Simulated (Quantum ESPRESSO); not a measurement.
# Near-edge structure at the Ti K edge of LaTiO3 (Pm-3m), part 3 of 3

What does one-electron theory with a core hole give for the Ti K edge of LaTiO3 (Pm-3m)?

Quantum ESPRESSO 7.5; X-ray absorption near-edge structure, plane-wave PAW PBEsol, one-electron final states by a Lanczos continued fraction.

So far. Step 8 (Spectrum with XCH, Ti atom 2): Main maxima below 30 eV (height): 4.4 eV (0.39), 13.0 eV (2.50), 14.0 eV (2.50), 17.4 eV (2.39), 20.4 eV (2.47), 24.6 eV (2.44) and 29.2 eV (2.38).  Step 8 (Spectrum with XCH, Ti atom 2): The total-energy difference is 4978.97 eV. One term is added: -22.82 eV, since the hole is spin-paired here and a spin-polarised one costs that much less in the free atom (computed apart). The photon energy is then 4956.15 eV. The tabulated edge of the element is 4966 eV.

### 9. Another broadening

The final state's lifetime shortens with energy, so measured features broaden above the edge; the saved Lanczos coefficients are redrawn with a width that grows.

Input file xspectra_plot.in:

```
&input_xspectra
   calculation='xanes_dipole', edge='K'
   prefix='x', outdir='tmp', xiabs=2, xe0=13.663
   xonly_plot=.true., x_save_file='xanes.sav'
   xniter=3000, xcheck_conv=20, xerror=0.005
   xcoordcrys=.false., xepsilon(1)=1, xepsilon(2)=0, xepsilon(3)=0
/
&plot
   xnepoint=413, xemin=-10, xemax=45, terminator=.true., cut_occ_states=.true.
   gamma_mode='variable', gamma_energy(1)=4, gamma_energy(2)=25, gamma_value(1)=0.47, gamma_value(2)=4
/
&pseudos
   filecore='../Ti.wfc'
/
&cut_occ
   cut_desmooth=0.1, cut_stepl=0.05, cut_stepu=0.05, cut_ierror=1e-5
/
6 6 6 0 0 0
```

Run with:

```bash
$ OMP_NUM_THREADS=1 xspectra.x -in xspectra_plot.in > xspectra_plot.out
```

The log of the run:

```text
     [... banner and references ...]
Reading input_file
     -------------------------------------------------------------------------

     calculation: xanes_dipole

     xonly_plot: TRUE
        => only the spectrum plot

     main plot parameters:
        cut_occ_states: TRUE
        gamma_mode:  variable
        -> first, constant up to point ( 4.00, 0.47) [eV]
        -> then, linear up to point (25.00, 4.00) [eV]
        -> finally, constant up to xemax
        xemin [eV]: -10.00
        xemax [eV]:  45.00
        xnepoint:  413
[...]
xemin [eV]: -10.00
        xemax [eV]:  45.00
        xnepoint:  413
        energy-dependent broadening parameter:
         -> first, constant up to point ( 4.00, 0.47) [eV]
         -> then, linear up to point (25.00, 4.00) [eV]
         -> finally, constant up to xemax
        Core level energy [eV]:  -4966.
         (from electron binding energy of neutral atoms in X-ray data booklet)

     Cross-section successfully written in xanes.dat

     -------------------------------------------------------------------------
                                END JOB XSpectra
     -------------------------------------------------------------------------
[key lines of the parts left out:]
Fermi level [eV]:  14.0112
```

Elapsed: 3 s, on 1 MPI rank of Arm Neoverse V2, shared host; peak memory 0.05 GiB.

With a Lorentzian half width 0.47 eV up to 4 eV, rising linearly to 4 eV at 25 eV, the maxima are 4.4 eV (0.39), 14.0 eV (1.93) and 22.4 eV (1.94).

### 10. Cell without a hole, the energy reference

The cell changes for the next run, so it gets a reference energy of its own.

Input file scf.in:

```
&control
   calculation='scf', prefix='x', pseudo_dir='../pp', outdir='tmp', tprnfor=.true.
/
&system
   ibrav=0, nat=5, ntyp=3, nbnd=21
   ecutwfc=75, ecutrho=560
   occupations='smearing', smearing='mv', degauss=0.015
/
&electrons
   conv_thr=5.0e-08, electron_maxstep=120
   mixing_beta=0.5
/
ATOMIC_SPECIES
La 1.0 La.pbesol-spfn-kjpaw.UPF
Ti 1.0 Ti.pbesol-nx-kjpaw.UPF
O 1.0 O.pbesol-n-kjpaw.UPF
CELL_PARAMETERS angstrom
  3.92000000 0.00000000 0.00000000
  0.00000000 3.92000000 0.00000000
  0.00000000 0.00000000 3.92000000
ATOMIC_POSITIONS crystal
La   0.00000000 0.00000000 0.00000000
Ti   0.50000000 0.50000000 0.50000000
O    0.50000000 0.00000000 0.50000000
O    0.00000000 0.50000000 0.50000000
O    0.50000000 0.50000000 0.00000000
K_POINTS automatic
7 7 7 0 0 0
```

Run with:

```bash
$ OMP_NUM_THREADS=1 mpirun --oversubscribe --bind-to none -np 4 pw.x -nk 4 -in scf.in > scf.out
```

The log of the run:

```text
     [... banner and references ...]
[banner, memory and clock lines left out]
using ibrav=0 with symmetry is DISCOURAGED, use correct ibrav instead

     G-vector sticks info

     bravais-lattice index     =            0
     lattice parameter (alat)  =       7.4077  a.u.
     unit-cell volume          =     406.4946 (a.u.)^3
     number of atoms/cell      =            5
     number of atomic types    =            3
[...]
atom    1 type  1   force =     0.00000000    0.00000000    0.00000000
     atom    2 type  2   force =     0.00000000    0.00000000    0.00000000
     atom    3 type  3   force =     0.00000000    0.00000000    0.00000000
     atom    4 type  3   force =     0.00000000    0.00000000    0.00000000
     atom    5 type  3   force =     0.00000000    0.00000000    0.00000000

     Total force =     0.000000     Total SCF correction =     0.000000

     XML data file, charge density, pseudopotentials, collected wavefunctions
[key lines of the parts left out:]
!    total energy              =    -661.54332311 Ry
the Fermi energy is    13.8287 ev
convergence has been achieved in  14 iterations
```

It took 37 s on 4 MPI ranks; peak memory 0.32 GiB; 2.5 min of CPU time.

### 11. Cell with XCH, Ti atom 2

A smaller cell brings the holes closer; here they are 3.9 Å apart.

Changed against the first core-hole run: supercell atoms from 10 to 5.

Changes to scf.in since step 10:

```diff
@@ -14,3 +14,3 @@
 La 1.0 La.pbesol-spfn-kjpaw.UPF
-Ti 1.0 Ti.pbesol-nx-kjpaw.UPF
+Ti0 1.0 Ti.pbesol-nx-kjpaw-1sch.UPF
 O 1.0 O.pbesol-n-kjpaw.UPF
@@ -22,3 +22,3 @@
 La   0.00000000 0.00000000 0.00000000
-Ti   0.50000000 0.50000000 0.50000000
+Ti0  0.50000000 0.50000000 0.50000000
 O    0.50000000 0.00000000 0.50000000
```

The log of the run:

```text
     [... banner and references ...]
[banner, memory and clock lines left out]
using ibrav=0 with symmetry is DISCOURAGED, use correct ibrav instead

     G-vector sticks info

     bravais-lattice index     =            0
     lattice parameter (alat)  =       7.4077  a.u.
     unit-cell volume          =     406.4946 (a.u.)^3
     number of atoms/cell      =            5
     number of atomic types    =            3
[...]
atom    1 type  1   force =     0.00000000    0.00000000    0.00000000
     atom    2 type  2   force =     0.00000000    0.00000000    0.00000000
     atom    3 type  3   force =     0.00000000    0.00000000    0.00000000
     atom    4 type  3   force =     0.00000000    0.00000000    0.00000000
     atom    5 type  3   force =     0.00000000    0.00000000    0.00000000

     Total force =     0.000000     Total SCF correction =     0.000000

     XML data file, charge density, pseudopotentials, collected wavefunctions
[key lines of the parts left out:]
!    total energy              =    -653.44364794 Ry
the Fermi energy is    13.5397 ev
convergence has been achieved in  17 iterations
```

Elapsed: 43 s, on 4 MPI ranks; peak memory 0.32 GiB.

### 12. Spectrum with XCH, Ti atom 2

Changed against the first core-hole run: supercell atoms from 10 to 5.

Input file xspectra.in:

```
&input_xspectra
   calculation='xanes_dipole', edge='K'
   prefix='x', outdir='tmp', xiabs=2, xe0=13.5397
   xonly_plot=.false., x_save_file='xanes.sav'
   xniter=3000, xcheck_conv=20, xerror=0.005
   xcoordcrys=.false., xepsilon(1)=1, xepsilon(2)=0, xepsilon(3)=0
/
&plot
   xnepoint=413, xemin=-10, xemax=45, terminator=.true., cut_occ_states=.true.
   xgamma=0.4
/
&pseudos
   filecore='../Ti.wfc'
/
&cut_occ
   cut_desmooth=0.1, cut_stepl=0.05, cut_stepu=0.05, cut_ierror=1e-5
/
6 6 6 0 0 0
```

Run with:

```bash
$ OMP_NUM_THREADS=1 mpirun --oversubscribe --bind-to none -np 4 xspectra.x -nk 4 -in xspectra.in > xspectra.out
```

The log of the run:

```text
     [... banner and references ...]
Reading input_file

     calculation: xanes_dipole

     xepsilon  [cartesian coordinates]:   1.000000   0.000000   0.000000

     xonly_plot: FALSE
        => complete calculation: Lanczos + spectrum plot

     filecore (core-wavefunction file): ../Ti.wfc

     main plot parameters:
        cut_occ_states: TRUE
        gamma_mode:  constant
        -> using xgamma [eV]:  0.40
        xemin [eV]: -10.00
        xemax [eV]:  45.00
        xnepoint:  413
        xe0 [eV]:  13.539700 (energy zero read in input file)

[...]
Results of STEP 1 successfully written in x_save_file
     x_save_file name:
     ->  xanes.sav
     x_save_file version:  2

     ... End STEP 1 ...

     ... Begin STEP 2 ...

     The spectrum is calculated using the following parameters:
        xe0 [eV]:   13.5397
        the occupied states are elimintate from the spectrum
        xemin [eV]: -10.00
        xemax [eV]:  45.00
        xnepoint:  413
        constant broadening parameter [eV]:    0.400
        Core level energy [eV]:  -4966.
         (from electron binding energy of neutral atoms in X-ray data booklet)

     Cross-section successfully written in xanes.dat

     ... End STEP 2 ...

                                END JOB XSpectra
```

Run time: 62 s. Hardware: 4 MPI ranks; peak memory 0.28 GiB; 4.1 min of CPU time.

These settings depart from the first run's and aren't meant as converged.

The scaled spectrum changes by 10 % r.m.s. The highest intensity below 24 eV goes from 13.0 eV (2.50) to 13.5 eV (2.67).

| E (eV) | first run | this run |
| --- | --- | --- |
| -2.0 | 0.02 | 0.02 |
| -0.5 | 0.03 | 0.03 |
| 1.0 | 0.08 | 0.10 |
| 2.5 | 0.18 | 0.30 |
| 4.0 | 0.32 | 0.26 |
| 5.5 | 0.17 | 0.08 |
| 7.0 | 0.12 | 0.11 |
| 8.5 | 0.19 | 0.20 |
| 10.0 | 0.40 | 0.33 |
| 11.5 | 1.40 | 1.54 |
| 13.0 | 2.49 | 2.51 |
| 14.5 | 2.36 | 2.46 |
| 16.0 | 1.75 | 1.99 |
| 17.5 | 2.39 | 2.46 |
| 19.0 | 1.38 | 1.54 |
| 20.5 | 2.43 | 2.17 |
| 22.0 | 2.16 | 2.32 |
| 23.5 | 2.13 | 1.59 |
| 25.0 | 2.08 | 1.74 |
| 26.5 | 2.14 | 2.33 |
| 28.0 | 2.05 | 1.96 |
| 29.5 | 2.32 | 2.04 |
| 31.0 | 1.94 | 1.51 |

### 13. What the core hole does

Both curves are counted from their own zero, so only the shift of weight within the empty states shows.

| E (eV) | no hole | XCH |
| --- | --- | --- |
| -2.0 | 0.02 | 0.02 |
| -1.0 | 0.03 | 0.02 |
| 0.0 | 0.04 | 0.04 |
| 1.0 | 0.08 | 0.08 |
| 2.0 | 0.12 | 0.13 |
| 3.0 | 0.26 | 0.18 |
| 4.0 | 0.31 | 0.32 |
| 5.0 | 0.27 | 0.29 |
| 6.0 | 0.16 | 0.12 |
| 7.0 | 0.13 | 0.12 |
| 8.0 | 0.17 | 0.15 |
| 9.0 | 0.23 | 0.21 |
| 10.0 | 0.32 | 0.40 |
| 11.0 | 1.05 | 0.82 |
| 12.0 | 1.79 | 2.11 |
| 13.0 | 2.42 | 2.49 |
| 14.0 | 2.29 | 2.50 |
| 15.0 | 1.97 | 2.02 |
| 16.0 | 2.01 | 1.75 |
| 17.0 | 2.02 | 2.19 |
| 18.0 | 1.65 | 1.77 |
| 19.0 | 1.39 | 1.38 |
| 20.0 | 2.44 | 2.17 |
| 21.0 | 1.76 | 2.12 |
| 22.0 | 2.70 | 2.16 |
| 23.0 | 2.33 | 2.15 |
| 24.0 | 1.75 | 1.91 |
| 25.0 | 2.42 | 2.08 |
| 26.0 | 2.06 | 1.89 |
| 27.0 | 2.32 | 2.24 |
| 28.0 | 1.94 | 2.05 |
| 29.0 | 2.02 | 2.16 |
| 30.0 | 2.75 | 2.29 |
| 31.0 | 1.66 | 1.94 |
| 32.0 | 2.61 | 1.95 |

With each curve scaled to its own mean, the area from −2 to 6 eV with the hole is 1.1 against 1.2, and the centre of weight from −1 to 20 eV moves by +0.0 eV (first and strongest maxima below 20 eV: 3.3 eV (0.32), 12.7 eV (2.52), 13.6 eV (2.44) and 17.5 eV (2.36) without the hole, 4.4 eV (0.39), 13.0 eV (2.50), 14.0 eV (2.50) and 17.4 eV (2.39) with it), a small effect on these measures.

### 14. Runs not followed above

These runs aren't followed: redraws of a spectrum that repeat one shown, runs with a planted fault or a state judged unsound, or a program's part that gave no sound spectrum.

| program | step | status | elapsed |
| --- | --- | --- | --- |
| Quantum ESPRESSO | spectrum with XCH, other settings | converged | 2.5 min |

### 15. What came out

```json
{
 "absorber and edge": "Ti K, atom 2 of the ground-state input (counted from 1)",
 "surroundings": "6 O at 1.96 Å (octahedral, site symmetry m-3m)",
 "highest intensity below 24 eV": "13.0 eV above the zero, height 2.50",
 "photon energy of the zero, with the added terms": "4956.2 eV (raw 4979.0 eV; PBEsol puts this hole about 6 eV below PBE, itself good to a few eV)"
}
```

What this shows: The Ti K edge of atom 2, with 6 O at 1.96 Å (octahedral, site symmetry m-3m), has its highest intensity of the first 24 eV at 13.0 eV above the zero, near 4969 eV in photon energy (PBEsol puts this hole about 6 eV below PBE, itself good to a few eV), 2.5 times the mean level of the first 20 eV (Lorentzian half width 0.4 eV). With each curve scaled to its own mean, the area from −2 to 6 eV with the hole is 1.1 against 1.2, and the centre of weight from −1 to 20 eV moves by +0.0 eV (first and strongest maxima below 20 eV: 3.3 eV (0.32), 12.7 eV (2.52), 13.6 eV (2.44) and 17.5 eV (2.36) without the hole, 4.4 eV (0.39), 13.0 eV (2.50), 14.0 eV (2.50) and 17.4 eV (2.39) with it), a small effect on these measures. A cell with holes 3.9 Å apart changes the curve by 10 % r.m.s. (10 % after the best shift). The strongest dipole feature below the main edge lies at 4.4 eV (height 0.39); the site has an inversion centre, so it comes from p states mixed with the neighbours' empty states, not from local p–d mixing. The primitive cell holds an odd number of electrons, so a spin-paired run has to come out metallic; that is right for a metal, but some such compounds are magnetic or distorted insulators. Quadrupole 1s→3d transitions, which feed the pre-edge, are not in the dipole spectrum. The holes are only 5.5 Å apart, so the shape is probably not converged with cell size; no larger cell was run here. Lifetime broadening is put in by hand, and intensities beyond about 20 eV depend on it and on the partial waves. The structure is a published determination, not relaxed.

[Banner, clock and machine lines of the logs are left out without a mark of their own.]

[Logs are printed without paths, hosts, clocks, repeated set-up lines and the standing remarks that a program may print on its own settings, such as how far it seeks lower states.]

[Hosts, paths, dates, database ids (printed as entryN), source tags and the programs' standing remarks are cut or masked in the printed files.]

[Lists of maxima count a maximum above −3 eV only where it reaches 4 % of the highest in the window and stands out from its surroundings by 2 % of it (1.5 % where it reaches 55 %); shoulders and weaker maxima are passed over, and of the rest the first, up to two pre-edge ones and the few strongest are named.]
